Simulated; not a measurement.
```
! title: Lattice dynamics of Rb (Im-3m, 1 atom in the cell)
! method: DFT PBEsol, scalar-relativistic, plane waves, PAW
! program: unnamed code
! settings of one run: cutoff 420 eV, 16×16×16 k-mesh, 4×4×4 q-mesh, Methfessel-Paxton occupations, smearing width 0.2 eV
! cost: 3 runs, 4.3 min in all on 4 threads of Arm Neoverse V1, shared host (the runs of this entry)
! notes: The database entry behind the starting cell lists a temperature near 78 K. With no gap, or one that is small against the smearing, the frequencies hang on the k mesh and the smearing, most of all near Kohn anomalies. These are harmonic frequencies at zero temperature: anharmonic shifts, linewidths and thermal expansion are left out.
! space group after relaxation (within 0.01 Å): Im-3m
! volume per atom: 86.3 Å³
! electronic character: no gap on this mesh
! lowest mode on the q mesh (acoustic modes at Γ apart): 6.7 cm⁻¹
! highest frequency on the path or at a solved wavevector: 49.7 cm⁻¹
! zero-point energy per atom: 5.9 meV
! heat capacity at 300 K: 24.9 J/(mol atoms K)
! vibrational entropy at 300 K: 74.2 J/(mol atoms K)
! Debye temperature (second moment): 63 K
! imaginary modes on the 4×4×4 q mesh: none
CELL_PARAMETERS angstrom
-2.78406 2.78406 2.78406
2.78406 -2.78406 2.78406
2.78406 2.78406 -2.78406
ATOMIC_POSITIONS crystal
Rb 0.00000 0.00000 0.00000
```

[Logs are printed without paths, hosts, clocks, repeated set-up lines and the standing remarks that a program may print on its own settings, such as how far it seeks lower states.]

[Hosts, paths, dates, database ids (printed as entryN), source tags and the programs' standing remarks are cut or masked in the printed files.]
